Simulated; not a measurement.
# C_Si (site 2) (−2) in a 108-atom cell of SiC (P6_3mc)

Aim: the structure, spin and electronic states of C_Si (site 2) in SiC (P6_3mc) with charge −2. The model is a cell of 108 host atoms with 1 Si taken out and 1 C put in.

Method: plane-wave PAW DFT, r2SCAN; relaxation and single points of a defect supercell at fixed charge in a uniform background.

## 1. The starting structure

The cell holds 108 atoms: 53 Si and 55 C. Cell: a = 9.236 Å, b = 9.236 Å, c = 15.108 Å, α = 90.0°, β = 90.0°, γ = 120.0°. It derives from SiC (space group P6_3mc). Nearest the centre at fractional (0.556, 0.444, 0.667): C51 at 0.00 Å, C45 at 1.88 Å, C93 at 1.88 Å, C57 at 1.88 Å, C59 at 1.89 Å, Si15 at 3.08 Å, Si39 at 3.08 Å, Si3 at 3.08 Å. The cell carries charge −2.

Screening for the image-charge correction: ε∞ = (7.09, 7.09, 7.35), ε0 = (10.43, 10.43, 10.95), computed on the host (DFPT, PBEsol, on the r2SCAN cell), and a cell off the functional's own equilibrium shifts the ionic part.

The cell's shortest repeat is 9.2 Å.

## 2. Geometry, r2SCAN

Each atom starts 0.05 Å or so off its site in a random direction: a symmetric start keeps its symmetry, and would miss off-centre moves and Jahn–Teller distortions. Forces are taken at one point at (¼, ¼, ¼). The cell holds 2 electrons more than the neutral one, with a uniform background that keeps it neutral on the whole.

The input, qm2.relax/input.yaml:

```yaml
crystal:
  lattice:
    - [9.23599493, 0.0, 0.0]
    - [-4.61799746, 7.99860624, 0.0]
    - [0.0, 0.0, 15.1078644]
  atoms:
    - { symbol: Si, position: [0.11111111, 0.22222222, 0.8329854] }
    - { symbol: Si, position: [0.22222222, 0.11111111, 0.3329854] }
    - { symbol: Si, position: [0.22222222, 0.11111111, 0.66650102] }
[... 5 atom lines left out ...]
    - { symbol: C, position: [0.11111111, 0.22222222, 0.70799668] }
[... 1 atom line left out ...]
    - { symbol: C, position: [0.22222222, 0.11111111, 0.54152848] }
[... 3 atom lines left out ...]
    - { symbol: Si, position: [0.22222222, 0.44444444, 0.66650102] }
[... 5 atom lines left out ...]
    - { symbol: C, position: [0.11111111, 0.55555556, 0.70799668] }
[... 1 atom line left out ...]
    - { symbol: C, position: [0.22222222, 0.44444444, 0.54152848] }
[... 5 atom lines left out ...]
    - { symbol: Si, position: [0.0, 0.66666667, 0.49972248] }
[... 1 atom line left out ...]
    - { symbol: C, position: [0.0, 0.66666667, 0.87436694] }
[... 1 atom line left out ...]
    - { symbol: C, position: [0.11111111, 0.88888889, 0.70799668] }
[... 3 atom lines left out ...]
    - { symbol: Si, position: [0.44444444, 0.22222222, 0.8329854] }
[... 1 atom line left out ...]
    - { symbol: Si, position: [0.55555556, 0.11111111, 0.66650102] }
[... 1 atom line left out ...]
    - { symbol: Si, position: [0.33333333, 0.0, 0.49972248] }
[... 1 atom line left out ...]
    - { symbol: C, position: [0.33333333, 0.0, 0.87436694] }
[... 1 atom line left out ...]
    - { symbol: C, position: [0.44444444, 0.22222222, 0.70799668] }
[... 1 atom line left out ...]
    - { symbol: C, position: [0.55555556, 0.11111111, 0.54152848] }
[... 1 atom line left out ...]
    - { symbol: Si, position: [0.44444444, 0.55555556, 0.8329854] }
    - { symbol: Si, position: [0.55555556, 0.44444444, 0.3329854] }
    - { symbol: C, position: [0.55555556, 0.44444444, 0.66650102] }
[... 1 atom line left out ...]
    - { symbol: Si, position: [0.33333333, 0.33333333, 0.49972248] }
[... 1 atom line left out ...]
    - { symbol: C, position: [0.33333333, 0.33333333, 0.87436694] }
    - { symbol: C, position: [0.33333333, 0.33333333, 0.37436694] }
    - { symbol: C, position: [0.44444444, 0.55555556, 0.70799668] }
[... 1 atom line left out ...]
    - { symbol: C, position: [0.55555556, 0.44444444, 0.54152848] }
[... 3 atom lines left out ...]
    - { symbol: Si, position: [0.55555556, 0.77777778, 0.66650102] }
[... 1 atom line left out ...]
    - { symbol: Si, position: [0.33333333, 0.66666667, 0.49972248] }
[... 1 atom line left out ...]
    - { symbol: C, position: [0.33333333, 0.66666667, 0.87436694] }
[... 1 atom line left out ...]
    - { symbol: C, position: [0.44444444, 0.88888889, 0.70799668] }
[... 1 atom line left out ...]
    - { symbol: C, position: [0.55555556, 0.77777778, 0.54152848] }
[... 1 atom line left out ...]
    - { symbol: Si, position: [0.77777778, 0.22222222, 0.8329854] }
[... 7 atom lines left out ...]
    - { symbol: C, position: [0.77777778, 0.22222222, 0.70799668] }
[... 3 atom lines left out ...]
    - { symbol: Si, position: [0.77777778, 0.55555556, 0.8329854] }
[... 1 atom line left out ...]
    - { symbol: Si, position: [0.88888889, 0.44444444, 0.66650102] }
[... 1 atom line left out ...]
    - { symbol: Si, position: [0.66666667, 0.33333333, 0.49972248] }
[... 1 atom line left out ...]
    - { symbol: C, position: [0.66666667, 0.33333333, 0.87436694] }
    - { symbol: C, position: [0.66666667, 0.33333333, 0.37436694] }
    - { symbol: C, position: [0.77777778, 0.55555556, 0.70799668] }
[... 1 atom line left out ...]
    - { symbol: C, position: [0.88888889, 0.44444444, 0.54152848] }
[... 1 atom line left out ...]
    - { symbol: Si, position: [0.77777778, 0.88888889, 0.8329854] }
[... 1 atom line left out ...]
    - { symbol: Si, position: [0.88888889, 0.77777778, 0.66650102] }
[... 1 atom line left out ...]
    - { symbol: Si, position: [0.66666667, 0.66666667, 0.49972248] }
[... 1 atom line left out ...]
    - { symbol: C, position: [0.66666667, 0.66666667, 0.87436694] }
    - { symbol: C, position: [0.66666667, 0.66666667, 0.37436694] }
    - { symbol: C, position: [0.77777778, 0.88888889, 0.70799668] }
[... 1 atom line left out ...]
    - { symbol: C, position: [0.88888889, 0.77777778, 0.54152848] }
    - { symbol: C, position: [0.77777778, 0.88888889, 0.04152848] }
  host:
    repeats: [3, 3, 1]
    atoms:
      - { symbol: Si, position: [0.33333333, 0.66666667, 0.8329854] }
      - { symbol: Si, position: [0.66666667, 0.33333333, 0.3329854] }
      # ... 10 more atoms of the perfect host
total_charge: -2
basis:
  ecutwfc: 500
  xc_grid: 2
hamiltonian:
  xc: r2scan
  pseudopotentials: { kind: paw, paw: { folder: soft_1 } }
kpoints:
  mp_grid: { grid: [1, 1, 1], shift: [0.25, 0.25, 0.25] }
scf:
  occupations: { method: fixed }
  max_iter: 100
output:
  forces: true
  charged_corrections:
    epsilon: [7.09, 7.09, 7.35]
    static_epsilon: [10.43, 10.43, 10.95]
    defect_position: [0.555556, 0.444444, 0.666501]
relax:
  f_tol: 0.02
  max_steps: 80
  random_displacement: { amplitude: 0.05, seed: 8780 }
checkpoint:
  write: "../qm2.relax.run"
  compress: false
  write_wavefunctions: true
  write_every: 100000
```

Launch:

```bash
$ dft run input.yaml --threads 8 --pin off --max-ram 15073MiB --backend cpu --events-out ev --progress --plain --runs-dir out
```

Numbers of over 12 decimals in the logs are rounded to 6 here.

The log of the run:

```text
[... repeated set-up lines and file paths are left out, and long positions are rounded to six places ...]
Engine: dft, aarch64-unknown-linux-gnu
Pseudopotentials: kind: paw
Pseudopotential: Si, paw, valence charge 4, recommended cutoff 500 eV (meta_gga), soft_1/Si.paw
Pseudopotential: C, paw, valence charge 4, recommended cutoff 500 eV (meta_gga), soft_1/C.paw
Functional definition: r2SCAN
  parameter k0 = 0.174
  parameter k1 = 0.065
  parameter a1 = 4.9479
  exchange = r2scan_x(k0 = k0, k1 = k1, a1 = a1)
  correlation = r2scan_c
Crystal: 108 atoms, lattice volume = 1116.095 Å³
Basis set: ecut = 500 eV, 28399 PW (Γ), exchange–correlation on 144×144×240 points (8 copies of the dense FFT grid, shifted against one another)
Bands: 325, of which v1, the nominal top of the filled ones, is band 217 counted from 1 (216 counted from 0)
Symmetry: 1 space group operations
k-points: 1
Non-local potential: Si, projectors of the file, l = 0: 2, l = 1: 2, l = 2: 1
Non-local potential: C, projectors of the file, l = 0: 2, l = 1: 2, l = 2: 1
PAW form: soft (Blöchl's): semilocal exchange-correlation on the pseudo side does not see the compensation charge
PAW frozen core: Si, regenerated for the run's functional (the file was generated under x = pbe(κ = 0.804, μ = 0.219515), c = pbe(β = 0.066725))
PAW frozen core: C, regenerated for the run's functional (the file was generated under x = pbe(κ = 0.804, μ = 0.219515), c = pbe(β = 0.066725))
PAW one-centre angular grid: Si, 302 points (default); XC on 160 Gauss nodes
PAW one-centre angular grid: C, 302 points (default); XC on 219 of its mesh's 2255 points in the sphere
Initial density: superposition of atomic densities (chi_scale 0.1, normalization cell, long waves kept (reshape's long-wave potential 0.26 eV rms))
Initial wavefunctions: pseudopotential atomic-orbital guess
Functional: x = r2scan, c = r2scan; τ floored in thin density (d = 2e-4 eV/Å³)
SCF iter   1: F=—  HF=-47771.250337 eV  |F-HF|=—  |Δ(HF+E_count)|=         —  Δρ=1.30e-1  dr2=2.36e2  dr2_τ=2.68e1  ethr=3.10e-3  ⟨swp⟩=5.0  Hψ=1112  notcnv=0  defer=104
preconditioner: auto → Resta (q_TF=auto, 2.331 Å⁻¹)  ε∞=3.9  [insulator: Δε(μ)=0.051 eV  Ē_g=13.605 eV  n_scr=244 (ndim 8)  ℏωp=23.2 eV  f_vac=0.000  ε∞_Penn≈3.9]
SCF iter   2: F=—  HF=-47714.803834 eV  |F-HF|=—  |Δ(HF+E_count)|=    5.64e1  Δρ=4.86e-2  dr2=2.67e1  dr2_τ=2.75e0  ethr=3.10e-3  ⟨swp⟩=3.0  Hψ=680  notcnv=0  defer=104
SCF iter   3: F=—  HF=-47716.416852 eV  |F-HF|=—  |Δ(HF+E_count)|=    1.61e0  Δρ=2.04e-2  dr2=9.91e0  dr2_τ=1.51e-1  ethr=3.10e-3  ⟨swp⟩=3.0  Hψ=503  notcnv=0  defer=105
SCF iter   4: F=—  HF=-47716.375032 eV  |F-HF|=—  |Δ(HF+E_count)|=   4.18e-2  Δρ=1.02e-2  dr2=3.10e0  dr2_τ=4.01e-2  ethr=2.28e-3  ⟨swp⟩=4.0  Hψ=638  notcnv=0  defer=105
SCF iter   5: F=—  HF=-47716.284538 eV  |F-HF|=—  |Δ(HF+E_count)|=   9.05e-2  Δρ=4.45e-3  dr2=5.45e-1  dr2_τ=1.12e-2  ethr=7.14e-4  ⟨swp⟩=3.0  Hψ=226  notcnv=0  defer=106
SCF iter   6: F=—  HF=-47716.264332 eV  |F-HF|=—  |Δ(HF+E_count)|=   2.02e-2  Δρ=1.25e-3  dr2=2.53e-2  dr2_τ=5.33e-4  ethr=1.26e-4  ⟨swp⟩=3.0  Hψ=389  notcnv=0  defer=106
SCF iter   7: F=—  HF=-47716.265246 eV  |F-HF|=—  |Δ(HF+E_count)|=   9.14e-4  Δρ=4.06e-4  dr2=7.92e-3  dr2_τ=1.07e-4  ethr=5.82e-6  ⟨swp⟩=3.0  Hψ=430  notcnv=0  defer=106
SCF iter   8: F=—  HF=-47716.265177 eV  |F-HF|=—  |Δ(HF+E_count)|=   6.89e-5  Δρ=1.14e-4  dr2=4.12e-4  dr2_τ=1.26e-5  ethr=1.82e-6  ⟨swp⟩=2.0  Hψ=336  notcnv=0  defer=106
SCF iter   9: F=—  HF=-47716.265170 eV  |F-HF|=—  |Δ(HF+E_count)|=   7.21e-6  Δρ=3.72e-5  dr2=3.54e-5  dr2_τ=1.46e-6  ethr=9.49e-8  ⟨swp⟩=3.0  Hψ=386  notcnv=0  defer=106
SCF iter  10: F=-47716.265166 eV  HF=-47716.265172 eV  |F-HF|=6.06e-6  |Δ(HF+E_count)|=   1.79e-6  Δρ=1.13e-5  dr2=7.13e-6  dr2_τ=1.07e-7  ethr=2.30e-9  ⟨swp⟩=5.0  Hψ=969  notcnv=0
SCF 1 converged in 10 iterations: F = -47716.265166 eV  dr2 = 7.13e-6
  greatest PAW one-centre occupation: 0.669 electrons in one spin orbital (limit 2), on the C atom at site 95 (counted from 0), in its partial waves of l = 0
relax step   1: F+E_penalty+E_count = -47716.26516580 eV  Δ(F+E_penalty+E_count) = +0.000e0 eV  max|allowed force component| = 2.483e0 eV/Å  Δτ_max = 0.0000 Å  (10 SCF iters, dr2 threshold 1.00e-5 eV, accepted)
[... the SCF cycles and remarks between the steps are left out from here to the last step ...]
relax step   2: F+E_penalty+E_count = -47719.58219854 eV  Δ(F+E_penalty+E_count) = -3.317e0 eV  max|allowed force component| = 1.658e0 eV/Å  Δτ_max = 0.1204 Å  (7 SCF iters, dr2 threshold 1.00e-4 eV, accepted)
relax step   3: F+E_penalty+E_count = -47720.67513476 eV  Δ(F+E_penalty+E_count) = -1.093e0 eV  max|allowed force component| = 1.493e-1 eV/Å  Δτ_max = 0.1144 Å  (7 SCF iters, dr2 threshold 1.00e-4 eV, accepted)
relax step   4: F+E_penalty+E_count = -47720.66635574 eV  Δ(F+E_penalty+E_count) = +8.779e-3 eV  max|allowed force component| = 2.608e-1 eV/Å  Δτ_max = 0.0181 Å  (6 SCF iters, dr2 threshold 1.39e-6 eV, rejected (line search))
relax step   5: F+E_penalty+E_count = -47720.68564965 eV  Δ(F+E_penalty+E_count) = -1.051e-2 eV  max|allowed force component| = 3.422e-2 eV/Å  Δτ_max = 0.0078 Å  (7 SCF iters, accepted)
SCF iter   1: F=—  HF=-47720.686339 eV  |F-HF|=—  |Δ(HF+E_count)|=         —  Δρ=1.12e-4  dr2=1.57e-4  dr2_τ=1.26e-4  ethr=4.65e-7  ⟨swp⟩=4.0  Hψ=618  notcnv=0  defer=106
SCF iter   2: F=—  HF=-47720.686330 eV  |F-HF|=—  |Δ(HF+E_count)|=   9.33e-6  Δρ=6.26e-5  dr2=4.21e-5  dr2_τ=3.47e-7  ethr=3.61e-8  ⟨swp⟩=3.0  Hψ=550  notcnv=0  defer=105
SCF iter   3: F=—  HF=-47720.685889 eV  |F-HF|=—  |Δ(HF+E_count)|=   4.41e-4  Δρ=1.64e-5  dr2=3.46e-5  dr2_τ=1.63e-7  ethr=9.69e-9  ⟨swp⟩=2.0  Hψ=374  notcnv=0  defer=104
SCF iter   4: F=—  HF=-47720.685886 eV  |F-HF|=—  |Δ(HF+E_count)|=   2.15e-6  Δρ=8.30e-6  dr2=1.60e-6  dr2_τ=2.61e-8  ethr=7.97e-9  ⟨swp⟩=2.0  Hψ=234  notcnv=0  defer=104
SCF iter   5: F=—  HF=-47720.685887 eV  |F-HF|=—  |Δ(HF+E_count)|=   7.98e-8  Δρ=3.26e-6  dr2=1.09e-7  dr2_τ=4.34e-9  ethr=3.68e-10  ⟨swp⟩=2.0  Hψ=384  notcnv=0  defer=104
SCF iter   6: F=-47720.685887 eV  HF=-47720.685887 eV  |F-HF|=7.48e-9  |Δ(HF+E_count)|=   5.07e-8  Δρ=9.64e-7  dr2=1.77e-8  dr2_τ=1.20e-9  ethr=2.30e-11  ⟨swp⟩=4.0  Hψ=926  notcnv=0
SCF 6 converged in 6 iterations: F = -47720.685887 eV  dr2 = 1.77e-8
relax step   6: F+E_penalty+E_count = -47720.68588662 eV  Δ(F+E_penalty+E_count) = -2.370e-4 eV  max|allowed force component| = 8.899e-3 eV/Å  Δτ_max = 0.0017 Å  (6 SCF iters, accepted)
NSCF: frozen V_eff on 1 k-points
the band table was solved once a step of the walk had ended and its energy, with any forces and stress, was formed, with the checks that follow a solve (1720 applications of the Hamiltonian). They found nothing against the state; [...]
iter 1 solved again at ethr=4.06e-12 eV; its pass at ethr=3.10e-3 eV (dr2=1.76e-8 eV) is discarded
SCF iter   1: F=—  HF=-47720.685887 eV  |F-HF|=—  |Δ(HF+E_count)|=         —  Δρ=9.65e-7  dr2=1.77e-8  dr2_τ=1.20e-9  ethr=4.06e-12  ⟨swp⟩=1.0  Hψ=903  notcnv=0
SCF iter   2: F=-47720.685887 eV  HF=-47720.685887 eV  |F-HF|=1.26e-9  |Δ(HF+E_count)|=  1.96e-10  Δρ=4.88e-7  dr2=2.63e-9  dr2_τ=1.15e-10  ethr=4.06e-12  ⟨swp⟩=3.0  Hψ=709  notcnv=0
SCF 7 converged in 2 iterations: F = -47720.685887 eV  dr2 = 2.63e-9
NSCF: frozen V_eff on 1 k-points
the band table was solved once a step of the walk had ended and its energy, with any forces and stress, was formed, with the checks that follow a solve (1042 applications of the Hamiltonian). They found nothing against the state; [...]
SCF converged after 2 iterations
Free energy (F): -47720.685887 eV
Harris-Foulkes:  -47720.685887 eV  (|F-HF|=1.26e-9)
Internal energy: -47720.685887 eV  (E = F + TS)
E sigma→0 (E₀):  -47720.685887 eV
Fermi energy:    12.046158 eV
--- Per-component energies (eV) ---
  E_band       = 1345.373520
  E_kinetic    = 7257.237915
  E_local      = -5222.335033  (includes V_loc(G=0)·N_el)
  E_nonlocal   = 2383.066623
  E_hartree    = 1763.884083
  E_xc         = -5481.528892
  E_vxc        = -6390.304258  (∫ρ·V_xc dr)
  E_paw        = -33056.014796  (= ΣΔE_a)
  E_vpaw       = -508.953655  (= ΣTr[D̂ρ^β])
  E_aug_tail   = 0.000793  (compensation charges beyond the density's cutoff)
  E_vtau       = 298.892956  (kinetic-family band-sum trace: ∫τ·v_τ [+ j·A + Jᵃ·Aᵃ] dr)
  E_ewald      = -15359.583060
  E_core_change = -5.413518  (= ΣΔE_core)
  E_smearing   = -0.000000  (= −TS)
  E_closure    = 0.000000  (closes the sum)
  E_deformation_potential = -35.931450  (in the stress; not in F)
  Σ components = -47720.685887   (vs F -47720.685887, Δ=0.00e0)
--- Forces (eV/Å), atoms counted from 1 ---
  atom   1  Si     0.00237728     0.00214975    -0.00256609
  atom   2  Si    -0.00486286     0.00335129     0.00150446
  atom   3  Si    -0.00039694    -0.00432680    -0.00136680
  [... 11 atoms left out ...]
  atom  15  Si    -0.00097543     0.00078305    -0.00387876
  [... 23 atoms left out ...]
  atom  39  Si    -0.00203831    -0.00454468    -0.00734601
  [... 5 atoms left out ...]
  atom  45  C      0.00348704     0.00269519    -0.00017825
  [... 5 atoms left out ...]
  atom  51  C      0.00794559    -0.00061413     0.00445692
  [... 5 atoms left out ...]
  atom  57  C     -0.00610468     0.00253474     0.00392439
  [... 1 atom left out ...]
  atom  59  C      0.00140675    -0.00203364    -0.00222837
  [... 3 atoms left out ...]
  atom  63  Si    -0.00093847     0.00423019    -0.00240746
  [... 29 atoms left out ...]
  atom  93  C     -0.00717046    -0.00756492    -0.00226024
  [... 5 atoms left out ...]
  atom  99  Si     0.00411601     0.00450450    -0.00135324
  [... 9 atoms left out ...]
  max |Σ_I F_I| component: 4.99e-2 eV/Å
--- Charged-cell corrections in eV (Makov–Payne, q = -2.000 e, ε = [10.430, 10.430, 10.950]) ---
  F (periodic)     = -47720.685887  (uncorrected; the corrections below are reported, never added to it)
  E_corr1          = +0.666091  (monopole, q²α_M/2ε̄L, of the cell on which ε is isotropic)
  F Makov-Payne    = -47720.019796  (F + E_corr1; no measured alignment; for a localised charge, not one spread in a band: unchecked)
  no potential alignment in this run, which stands beside a crystal: run the host's input off dft write-host-input, and read the two finished runs by dft place-levels (neither reads a slab, a wire or a sheet, whose cell leaves a vacuum)
--- Band table (eV) ---
  k-point 0: bands = ["-6.6827", "-6.3609", "-6.1386", "-6.0178", [... 317 left out ...] "17.9674", "18.0141", "18.0329", "18.0583"]
--- Relaxed structure (6 steps of the walk, 5 accepted, 0 SCFs on fresh bases) ---
  F+E_penalty+E_count = -47720.68588662 eV   max|allowed force component| = 8.899e-3 eV/Å
  atoms:
    - { symbol: Si, position: [0.111033, 0.218793, 0.832366] }
    - { symbol: Si, position: [0.222717, 0.114910, 0.333280] }
    - { symbol: Si, position: [0.225127, 0.114805, 0.665965] }
    [... 11 atoms left out ...]
    - { symbol: Si, position: [0.224798, 0.443329, 0.665408] }
    [... 23 atoms left out ...]
    - { symbol: Si, position: [0.557409, 0.114674, 0.666345] }
    [... 5 atoms left out ...]
    - { symbol: C, position: [0.456231, 0.244202, 0.703209] }
    [... 5 atoms left out ...]
    - { symbol: C, position: [0.555686, 0.443795, 0.665774] }
    [... 5 atoms left out ...]
    - { symbol: C, position: [0.455833, 0.543050, 0.703304] }
    [... 1 atom left out ...]
    - { symbol: C, position: [0.555324, 0.444995, 0.555357] }
    [... 3 atoms left out ...]
    - { symbol: Si, position: [0.555774, 0.774450, 0.665293] }
    [... 29 atoms left out ...]
    - { symbol: C, position: [0.754359, 0.542416, 0.703188] }
    [... 5 atoms left out ...]
    - { symbol: Si, position: [0.884524, 0.774090, 0.665914] }
    [... 9 atoms left out ...]
```

The job ended after 2 min (8 threads of Arm Neoverse V1, shared host; peak memory 3.1 GiB; 15 min of CPU time).

The steps of the relaxation:

| step | energy less that of the first step (eV) | largest force component (eV/Å) |
| --- | --- | --- |
| 1 | 0.0000 | 2.4829 |
| 2 | -3.3170 | 1.6584 |
| 3 | -4.4100 | 0.1493 |
| 4 | -4.4012 | 0.2608 |
| 5 | -4.4205 | 0.0342 |
| 6 | -4.4207 | 0.0089 |

Relaxation step 4 was tried and not accepted.

The atoms that moved most (Å, from the sites as typed, ahead of the random displacement, the mean shift of all atoms taken out):

| atom | dx | dy | dz | length |
| --- | --- | --- | --- | --- |
| C59 | -0.004 | 0.005 | 0.211 | 0.211 |
| C57 | 0.164 | -0.100 | -0.069 | 0.204 |
| C93 | -0.155 | -0.105 | -0.071 | 0.200 |
| C45 | 0.008 | 0.176 | -0.070 | 0.190 |
| Si49 | 0.046 | -0.047 | -0.041 | 0.077 |
| Si85 | -0.018 | -0.047 | -0.045 | 0.068 |
| C67 | 0.033 | -0.042 | -0.033 | 0.063 |
| Si89 | -0.026 | 0.020 | 0.052 | 0.062 |

The largest force component ends at 0.0089 eV/Å, within the tolerance of 0.02 eV/Å. The energy fell by 4.42 eV, counted from the randomly displaced start.

Neighbours of C51 at the end:

| atom | distance (Å) |
| --- | --- |
| C59 | 1.668 |
| C93 | 1.687 |
| C57 | 1.691 |
| C45 | 1.694 |
| Si89 | 3.011 |
| Si49 | 3.022 |
| Si53 | 3.026 |
| Si85 | 3.027 |
| Si101 | 3.036 |
| Si37 | 3.042 |
| Si99 | 3.044 |
| Si3 | 3.046 |
| Si87 | 3.047 |
| Si39 | 3.048 |
| Si63 | 3.054 |
| Si15 | 3.054 |

Among the atoms that came to bonding distance: C45–C51 1.69 Å (from 1.88); C57–C51 1.69 Å (from 1.88); C59–C51 1.67 Å (from 1.89).

(Continued in part 2 of 2.)

[Logs are printed without paths, hosts, clocks, repeated set-up lines and the standing remarks that a program may print on its own settings, such as how far it seeks lower states.]

[Hosts, paths, dates, database ids (printed as entryN), source tags and the programs' standing remarks are cut or masked in the printed files.]

[A defect's name tells the site on which it was built; relaxed atoms can leave that site.]

[For some hosts the program warned that the k-mesh of the response run may be too coarse for force constants and the static dielectric constant; such warnings are not shown here.]
